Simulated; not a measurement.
# CdGa2Se4 (I-4): the LDA gap against the wavefunction cutoff

How far can the wavefunction cutoff be lowered for the gap of CdGa2Se4 (I-4)?

Calculated with an electronic-structure code; DFT, LDA, plane waves, PAW; PAW set soft_1.

### 1. The structure

The structure is tetragonal, space group I-4 (No. 82). Conventional cell: a = 5.743 Å, b = 5.743 Å, c = 10.730 Å, α = 90.00°, β = 90.00°, γ = 90.00°. Nearest to Cd lie 4 Se at 2.62 Å. Nearest to Ga lie 4 Se at 2.41 Å. Ga has 4 Se at 2.41 Å nearest. Nearest to Se lie 2 Ga at 2.41 Å and 1 Cd at 2.62 Å. Farther neighbours and most contacts between anions are not listed.

Coordinates:

```cif
data_structure
_symmetry_space_group_name_H-M 'I-4'
_symmetry_Int_Tables_number 82
_cell_length_a 5.7430
_cell_length_b 5.7430
_cell_length_c 10.7300
_cell_angle_alpha 90.000
_cell_angle_beta 90.000
_cell_angle_gamma 90.000
_cell_volume 353.90
loop_
_atom_site_label
_atom_site_type_symbol
_atom_site_symmetry_multiplicity
_atom_site_Wyckoff_symbol
_atom_site_fract_x
_atom_site_fract_y
_atom_site_fract_z
_atom_site_occupancy
Cd1 Cd 2 a 0.00000 0.00000 0.00000 1
Ga1 Ga 2 c 0.00000 0.50000 0.25000 1
Ga2 Ga 2 b 0.50000 0.50000 0.00000 1
Se1 Se 8 g 0.27401 0.25811 0.13871 1
```

Geometry: measured cell, ions relaxed with LDA. The runs that relaxed it are not among those shown.

### 2. Wavefunction cutoff: 190 eV

Input file input.yaml:

```yaml
crystal:
  lattice:
    - [-2.8715, 2.8715, 5.365]
    - [2.8715, -2.8715, 5.365]
    - [2.8715, 2.8715, -5.365]
  atoms:
    - { symbol: Cd, position: [0.0, 0.0, 0.0] }
    - { symbol: Ga, position: [0.75, 0.25, 0.5] }
    - { symbol: Ga, position: [0.5, 0.5, 0.0] }
    - { symbol: Se, position: [0.3968223947, 0.4127217185, 0.5321185267] }
    - { symbol: Se, position: [0.5872782815, 0.1193968083, -0.0158993237] }
    - { symbol: Se, position: [0.8806031917, 0.864703868, 0.4678814733] }
    - { symbol: Se, position: [0.135296132, 0.6031776053, 1.0158993237] }
kpoints:
  mp_grid: { grid: [6, 6, 6] }
  band_path:
    path:
      - [0.0, 0.0, 0.0]
      - [0.0, 0.0, 0.5]
      - [0.25, 0.25, 0.25]
      - [0.0, 0.5, 0.0]
      - [0.5, 0.5, -0.5]
      - [0.32161734, 0.67838266, -0.32161734]
      - [-0.32161734, 0.32161734, 0.32161734]
      - [-0.14323468, 0.14323468, 0.5]
    npoints: 1
hamiltonian:
  xc: lda
  pseudopotentials: { kind: paw, paw: { folder: soft_1 }, xc_functional: pbe }
scf:
  occupations: { method: fermi_dirac, width: 0.02 }
  n_extra_bands: 6
  max_iter: 80
output:
  eigenvalues: true
  forces: true
  stress: true
  write_density: true
  write_potential: true
  elf: true
  volumetric_format: npy
basis:
  ecutwfc: 190.0
```

The run is started by

```console
$ dft run input.yaml --threads 2 --pin off --max-ram 92160MiB --backend cuda --events-out ev --progress --plain --runs-dir out --devices 1 --max-vram 13GiB
```

Numbers of over 12 decimals in the logs are rounded to 6 here.

Output:

```text
Warning: basis.ecutwfc = 190 eV is below the records' recommended 420 eV, and the density's cutoff is lower with it unless basis.ecutrho_ratio is high enough to keep the records' density cutoff: compare with a run at a higher cutoff
scf.n_extra_bands = 6 over 55 filled bands (N_el = 110.0): the run solves 61 bands
GPUs: using 1 of 1 available (devices: 1).
Engine: dft, x86_64-unknown-linux-gnu
Pseudopotentials: kind: paw
Pseudopotential: Cd, paw, valence charge 20, recommended cutoff 420 eV (normal), soft_1/Cd.paw
Pseudopotential: Ga, paw, valence charge 13, recommended cutoff 420 eV (normal), soft_1/Ga.paw
Pseudopotential: Se, paw, valence charge 16, recommended cutoff 420 eV (normal), soft_1/Se.paw
Functional definition: SPW92
  exchange = slater_x
  correlation = pw_c
device memory: the entry about to start is reckoned to put 1.9 GiB on a device that reports 43.3 GiB free (of which the cap on the GPU budget leaves the run 13.0 GiB)
GPU FFT provider: cuFFT
GPU libraries: cuBLAS 13.8.2, cuFFT 12.4.0, cuSOLVER 12.3.4
Crystal: 7 atoms, lattice volume = 176.949 Å³
Basis set: ecut = 190 eV, 1073 PW (Γ)
Bands: 61, of which v1, the nominal top of the filled ones, is band 55 counted from 1 (54 counted from 0)
Symmetry: 4 space group operations
Space group: I-4 (ITA 82), of the structure as read, at distance tolerance 5.6e-5 Å
k-points: 36 of 216 (time reversal used)
Non-local potential: Cd, projectors of the file, l = 0: 3, l = 1: 2, l = 2: 2, l = 3: 1
Non-local potential: Ga, projectors of the file, l = 0: 2, l = 1: 2, l = 2: 3, l = 3: 1
Non-local potential: Se, projectors of the file, l = 0: 2, l = 1: 2, l = 2: 3, l = 3: 1
PAW form: soft (Blöchl's): semilocal exchange-correlation on the pseudo side does not see the compensation charge
PAW frozen core: Cd, regenerated for the run's functional, and the local potential with it (the file was generated under x = pbe(κ = 0.804, μ = 0.219515), c = pbe(β = 0.066725))
PAW frozen core: Ga, regenerated for the run's functional, and the local potential with it (the file was generated under x = pbe(κ = 0.804, μ = 0.219515), c = pbe(β = 0.066725))
PAW frozen core: Se, regenerated for the run's functional, and the local potential with it (the file was generated under x = pbe(κ = 0.804, μ = 0.219515), c = pbe(β = 0.066725))
PAW one-centre angular grid: Cd, 590 points (default); XC on 64 Gauss nodes
PAW one-centre angular grid: Ga, 590 points (default); XC on 64 Gauss nodes
PAW one-centre angular grid: Se, 590 points (default); XC on 64 Gauss nodes
Initial density: superposition of atomic densities (chi_scale 0.1, normalization cell, long waves kept (reshape's long-wave potential 0.03 eV rms))
Initial wavefunctions: pseudopotential atomic-orbital guess
GPU buffer pool allocated for 32768 grid points (all kernels)
GPU transforms: local potential and band sums: pruned to the plane-wave sphere, on 32×32×32
Functional: x = slater, c = lda
iter 1 solved again at ethr=3.06e-3 eV; its pass at ethr=3.10e-3 eV (dr2=3.36e0 eV) is discarded
SCF iter   1: F=—  HF=-37030.190523 eV  |F-HF|=—  |Δ(HF+E_count)|=         —  Δρ=4.97e-2  dr2=3.38e0  ethr=3.06e-3  ⟨swp⟩=1.0  Hψ=9900  notcnv=0
preconditioner: auto → Resta (q_TF=auto, 2.520 Å⁻¹)  ε∞=3.9  [insulator: Δε(μ)=1.050 eV  Ē_g=12.990 eV  σ=0.020 eV  W_gap=1.00  n_scr=60 (ndim 8)  ℏωp=22.0 eV  f_vac=0.132  D(μ)=0.00/eV (n_scr^D=0)  ε∞_Penn≈3.9  vacuum switching on, ρ_ref=1.2e-2 e/Å³]
SCF iter   2: F=—  HF=-37021.519205 eV  |F-HF|=—  |Δ(HF+E_count)|=    8.67e0  Δρ=3.15e-2  dr2=1.16e0  ethr=3.06e-3  ⟨swp⟩=2.9  Hψ=4410  notcnv=0
SCF iter   3: F=—  HF=-37020.596947 eV  |F-HF|=—  |Δ(HF+E_count)|=   9.22e-1  Δρ=1.13e-2  dr2=1.96e-1  ethr=1.06e-3  ⟨swp⟩=2.0  Hψ=4624  notcnv=0  defer=53
SCF iter   4: F=—  HF=-37020.493741 eV  |F-HF|=—  |Δ(HF+E_count)|=   1.03e-1  Δρ=2.05e-3  dr2=9.76e-3  ethr=1.79e-4  ⟨swp⟩=2.0  Hψ=3057  notcnv=0  defer=57
SCF iter   5: F=—  HF=-37020.492368 eV  |F-HF|=—  |Δ(HF+E_count)|=   1.37e-3  Δρ=7.83e-4  dr2=9.88e-4  ethr=8.87e-6  ⟨swp⟩=2.0  Hψ=3414  notcnv=0  defer=57
SCF iter   6: F=—  HF=-37020.492645 eV  |F-HF|=—  |Δ(HF+E_count)|=   2.77e-4  Δρ=1.56e-4  dr2=5.25e-5  ethr=8.98e-7  ⟨swp⟩=2.0  Hψ=2596  notcnv=0  defer=57
SCF iter   7: F=—  HF=-37020.492544 eV  |F-HF|=—  |Δ(HF+E_count)|=   1.01e-4  Δρ=4.56e-5  dr2=3.83e-6  ethr=4.77e-8  ⟨swp⟩=2.0  Hψ=4130  notcnv=0  defer=57
SCF iter   8: F=-37020.492543 eV  HF=-37020.492543 eV  |F-HF|=5.83e-8  |Δ(HF+E_count)|=   5.63e-7  Δρ=7.94e-6  dr2=7.90e-8  ethr=9.09e-11  ⟨swp⟩=9.8  Hψ=14529  notcnv=0
SCF 1 converged in 8 iterations: F = -37020.492543 eV  dr2 = 7.90e-8
[...]
device memory: the entry about to start is reckoned to put 1.3 GiB on a device that reports 41.9 GiB free (of which the cap on the GPU budget leaves the run 13.0 GiB)
NSCF: frozen V_eff on 8 k-points
SCF converged after 8 iterations
Free energy (F): -37020.492543 eV
Harris-Foulkes:  -37020.492543 eV  (|F-HF|=5.83e-8)
Internal energy: -37020.492543 eV  (E = F + TS)
E sigma→0 (E₀):  -37020.492543 eV
Fermi energy:    6.812881 eV
--- Per-component energies (eV) ---
  E_band       = -2557.546342
  E_kinetic    = 1179.161076
  E_local      = -18107.759394  (includes V_loc(G=0)·N_el)
  E_nonlocal   = -1196.232463
  E_hartree    = 9517.193400
  E_xc         = -628.573816
  E_vxc        = -680.916872  (∫ρ·V_xc dr)
  E_paw        = -16251.345477  (= ΣΔE_a)
  E_vpaw       = -2785.415193  (= ΣTr[D̂ρ^β])
  E_aug_tail   = -0.764262  (compensation charges beyond the density's cutoff)
  E_ewald      = -11545.264579
  E_core_change = 13.092972  (= ΣΔE_core)
  E_smearing   = -0.000000  (= −TS)
  E_closure    = 0.000000  (closes the sum)
  Σ components = -37020.492543   (vs F -37020.492543, Δ=0.00e0)
--- Forces (eV/Å), atoms counted from 1 ---
  atom   1  Cd     0.00000000    -0.00000000     0.00000000
  atom   2  Ga    -0.00000000     0.00000000     0.00000000
  atom   3  Ga     0.00000000     0.00000000     0.00000000
  atom   4  Se    -0.07519586     0.28769677    -0.01533875
  atom   5  Se     0.28769677     0.07519586     0.01533875
  atom   6  Se     0.07519586    -0.28769677    -0.01533875
  atom   7  Se    -0.28769677    -0.07519586     0.01533875
  max |Σ_I F_I| component: 1.39e-17 eV/Å
--- Stress (GPa, compression-positive) ---
       -3.655716      -0.000000      -0.000000
        0.000000      -3.655716      -0.000000
       -0.000000      -0.000000      -1.999915
  P = ⅓ Tr σ = -3.1038 GPa (-31.038 kbar)
--- Band table (eV; the first three rows and the last of 36) ---
  k-point 0: bands = [... 51 lower, 4.4939, 6.0639, 6.1728, 6.1728, 7.4362, 9.0888, 9.2596, 10.9983, ... 2 higher]
  k-point 1: bands = [... 51 lower, 4.7571, 5.1482, 5.8343, 6.1100, 8.4737, 9.2225, 10.0806, 10.3895, ... 2 higher]
  k-point 2: bands = [... 51 lower, 4.9830, 5.1511, 5.6592, 5.9479, 8.9412, 9.1610, 9.6321, 10.8463, ... 2 higher]
  k-point 35: bands = [... 51 lower, 4.8958, 4.8958, 5.4062, 5.4062, 8.6868, 8.8007, 9.2267, 9.2267, ... 2 higher]
```

It took 5.6 s on 1 × NVIDIA H100 80GB HBM3 (shared by 6 runs) with 2 threads of AMD EPYC 7R13 (Zen 3), shared host; peak memory 0.98 GiB; 8.4 s of CPU time.

Numbers from this step:

* pressure: -3.104 GPa
* gap: 1.263 eV
* valence top at: Γ
* conduction bottom at: Γ
* least direct gap: 1.263 eV

The gap is direct, at Γ.

### 3. Wavefunction cutoff: 290 eV

input.yaml: that of step 2 with these lines changed.

```diff
@@ -30,3 +30,3 @@
 scf:
-  occupations: { method: fermi_dirac, width: 0.02 }
+  occupations: { method: fixed }
   n_extra_bands: 6
@@ -37,7 +37,3 @@
   stress: true
-  write_density: true
-  write_potential: true
-  elf: true
-  volumetric_format: npy
 basis:
-  ecutwfc: 190.0
+  ecutwfc: 290.0
```

Output:

```text
[...]
GPUs: using 1 of 1 available (devices: 1).
[...]
GPU FFT provider: cuFFT
GPU libraries: cuBLAS 13.8.2, cuFFT 12.4.0, cuSOLVER 12.3.4
Crystal: 7 atoms, lattice volume = 176.949 Å³
Basis set: ecut = 290 eV, 1983 PW (Γ)
Bands: 61, of which v1, the nominal top of the filled ones, is band 55 counted from 1 (54 counted from 0)
[... 1 set-up line as in the run before ...]
[...]
k-point 0: bands = [... 51 lower, 4.6463, 6.2949, 6.4324, 6.4324, 7.7213, 9.3162, 9.3822, 11.3114, ... 2 higher]
  k-point 1: bands = [... 51 lower, 4.9464, 5.3660, 6.0478, 6.3574, 8.7581, 9.3969, 10.2644, 10.6443, ... 2 higher]
  k-point 2: bands = [... 51 lower, 5.1908, 5.3535, 5.8568, 6.1667, 9.2179, 9.4176, 9.8352, 10.9875, ... 2 higher]
  k-point 35: bands = [... 51 lower, 5.1044, 5.1044, 5.5852, 5.5852, 8.9118, 9.0646, 9.3463, 9.3463, ... 2 higher]
[key lines of the parts left out:]
SCF converged after 9 iterations
Free energy (F): -37068.367236 eV
Fermi energy:    6.432444 eV
P = ⅓ Tr σ = -1.5169 GPa (-15.169 kbar)
```

Run time: 9.4 s. Hardware: 1 × NVIDIA H100 80GB HBM3 (shared by 6 runs) with 2 threads; peak memory 0.96 GiB; 10 s of CPU time.

Numbers from this step:

| Property | Result |
| --- | --- |
| pressure | -1.517 GPa |
| gap | 1.289 eV |
| valence top at | Γ |
| conduction bottom at | Γ |
| least direct gap | 1.289 eV |

The gap is 1.289 eV, +0.026 eV from the run before at this level.

### 4. Wavefunction cutoff: 420 eV (the default)

input.yaml, the sections that differ from step 3:

```yaml
kpoints:
  mp_grid: { grid: [6, 6, 6] }
  band_path:
    path:
      - [[0.0, 0.0, 0.0], [0.0, 0.0, 0.5], [0.25, 0.25, 0.25], [0.0, 0.5, 0.0], [0.0, 0.0, 0.0], [0.5, 0.5, -0.5], [0.32161734, 0.67838266, -0.32161734]]
      - [[-0.32161734, 0.32161734, 0.32161734], [0.0, 0.0, 0.0]]
      - [[0.0, 0.0, 0.5], [-0.14323468, 0.14323468, 0.5]]
      - [[0.5, 0.5, -0.14323468], [0.5, 0.5, -0.5]]
    npoints: 10
scf:
  occupations: { method: fermi_dirac, width: 0.02 }
  n_extra_bands: 6
output:
  eigenvalues: true
  forces: true
  stress: true
  write_density: true
  write_potential: true
  elf: true
  volumetric_format: npy
# crystal, hamiltonian: as in step 3
# basis: removed
```

Output:

```text
[...]
GPUs: using 1 of 1 available (devices: 1).
[...]
GPU FFT provider: cuFFT
GPU libraries: cuBLAS 13.8.2, cuFFT 12.4.0, cuSOLVER 12.3.4
Crystal: 7 atoms, lattice volume = 176.949 Å³
Basis set: ecut = 420 eV, 3457 PW (Γ)
Bands: 61, of which v1, the nominal top of the filled ones, is band 55 counted from 1 (54 counted from 0)
[... 1 set-up line as in the run before ...]
[...]
k-point 0: bands = [... 51 lower, 4.6532, 6.3060, 6.4449, 6.4449, 7.7319, 9.3191, 9.3864, 11.3156, ... 2 higher]
  k-point 1: bands = [... 51 lower, 4.9554, 5.3768, 6.0580, 6.3691, 8.7676, 9.3999, 10.2673, 10.6482, ... 2 higher]
  k-point 2: bands = [... 51 lower, 5.2007, 5.3629, 5.8658, 6.1768, 9.2234, 9.4224, 9.8396, 10.9911, ... 2 higher]
  k-point 35: bands = [... 51 lower, 5.1136, 5.1136, 5.5931, 5.5931, 8.9137, 9.0673, 9.3495, 9.3495, ... 2 higher]
[key lines of the parts left out:]
SCF converged after 9 iterations
Free energy (F): -37068.982175 eV
Fermi energy:    7.095928 eV
P = ⅓ Tr σ = -1.5031 GPa (-15.031 kbar)
```

Elapsed: 13 s, on 1 × NVIDIA H100 80GB HBM3 (shared by 6 runs) with 2 threads; peak memory 1.1 GiB; 14 s of CPU time.

This step gave:

| Quantity | Value |
| --- | --- |
| pressure | -1.503 GPa |
| gap | 1.287 eV |
| valence top at | Γ |
| conduction bottom at | Γ |
| least direct gap | 1.287 eV |

The gap is 1.287 eV, −0.002 eV from the run before at this level.

### 5. Wavefunction cutoff: 630 eV

input.yaml, the sections that differ from step 4:

```yaml
kpoints:
  mp_grid: { grid: [6, 6, 6] }
  band_path:
    path:
      - [0.0, 0.0, 0.0]
      - [0.0, 0.0, 0.5]
      - [0.25, 0.25, 0.25]
      - [0.0, 0.5, 0.0]
      - [0.5, 0.5, -0.5]
      - [0.32161734, 0.67838266, -0.32161734]
      - [-0.32161734, 0.32161734, 0.32161734]
      - [-0.14323468, 0.14323468, 0.5]
    npoints: 1
scf:
  occupations: { method: fixed }
  n_extra_bands: 6
  max_iter: 80
output:
  eigenvalues: true
  forces: true
  stress: true
basis:
  ecutwfc: 630.0
# crystal, hamiltonian: as in step 4
```

Output:

```text
[...]
GPUs: using 1 of 1 available (devices: 1).
[...]
GPU FFT provider: cuFFT
GPU libraries: cuBLAS 13.8.2, cuFFT 12.4.0, cuSOLVER 12.3.4
Crystal: 7 atoms, lattice volume = 176.949 Å³
Basis set: ecut = 630 eV, 6345 PW (Γ)
Bands: 61, of which v1, the nominal top of the filled ones, is band 55 counted from 1 (54 counted from 0)
[... 1 set-up line as in the run before ...]
[...]
k-point 0: bands = [... 51 lower, 4.6530, 6.3057, 6.4446, 6.4446, 7.7316, 9.3187, 9.3859, 11.3153, ... 2 higher]
  k-point 1: bands = [... 51 lower, 4.9552, 5.3765, 6.0577, 6.3689, 8.7674, 9.3995, 10.2669, 10.6479, ... 2 higher]
  k-point 2: bands = [... 51 lower, 5.2004, 5.3627, 5.8655, 6.1765, 9.2231, 9.4221, 9.8392, 10.9906, ... 2 higher]
  k-point 35: bands = [... 51 lower, 5.1133, 5.1133, 5.5929, 5.5929, 8.9133, 9.0670, 9.3490, 9.3490, ... 2 higher]
[key lines of the parts left out:]
SCF converged after 9 iterations
Free energy (F): -37068.988360 eV
Fermi energy:    6.444583 eV
P = ⅓ Tr σ = -1.5048 GPa (-15.048 kbar)
```

Wall time 22 s (1 × NVIDIA H100 80GB HBM3 (shared by 6 runs) with 2 threads); peak memory 1 GiB; 37 s of CPU time.

This step gave:

| Item | Value |
| --- | --- |
| pressure | -1.505 GPa |
| gap | 1.287 eV |
| valence top at | Γ |
| conduction bottom at | Γ |
| least direct gap | 1.287 eV |

The gap is 1.287 eV, as in the run before at this level.

### 6. The series

Differences are against the last row; a negative gap means that bands overlap, and a run with a band path holds that path's time. Times are wall times on 1 × NVIDIA H100 80GB HBM3 (shared by 6 runs) with 2 threads of AMD EPYC 7R13 (Zen 3), shared host, good to a factor of about two.

```tsv
wavefunction cutoff	gap (eV)	direct gap (eV)	gap error (eV)	energy error (meV/atom)	irreducible k	time
190 eV	1.263	1.263	−0.024	+6928.0	36	5.6 s
290 eV	1.289	1.289	+0.002	+88.7	36	9.4 s
420 eV	1.287	1.287	+0.000	+0.9	36	13 s
630 eV	1.287	1.287	+0.000	+0.0	36	22 s
```

### 7. Outcome

```
190 eV : 1.263 eV
290 eV : 1.289 eV
420 eV : 1.287 eV
630 eV : 1.287 eV
```

In words: The gap holds to 0.02 eV from 290 eV on. At 190 eV the gap is off by −0.024 eV and the energy by +6928 meV/atom.

[Paths, hosts, dates, memory and timing lines, banners, echoed tables and standing remarks are left out of the program output.]

[Logs are printed without paths, hosts, clocks, repeated set-up lines and the standing remarks that a program may print on its own settings, such as how far it seeks lower states.]

[Runs of the session that timed out or met a known fault of the program may be left out.]

[Cells called generated may have been cut or substituted from an entry of the Crystallography Open Database or the Materials Project.]

[Hosts, paths, dates, database ids (printed as entryN), source tags and the programs' standing remarks are cut or masked in the printed files.]
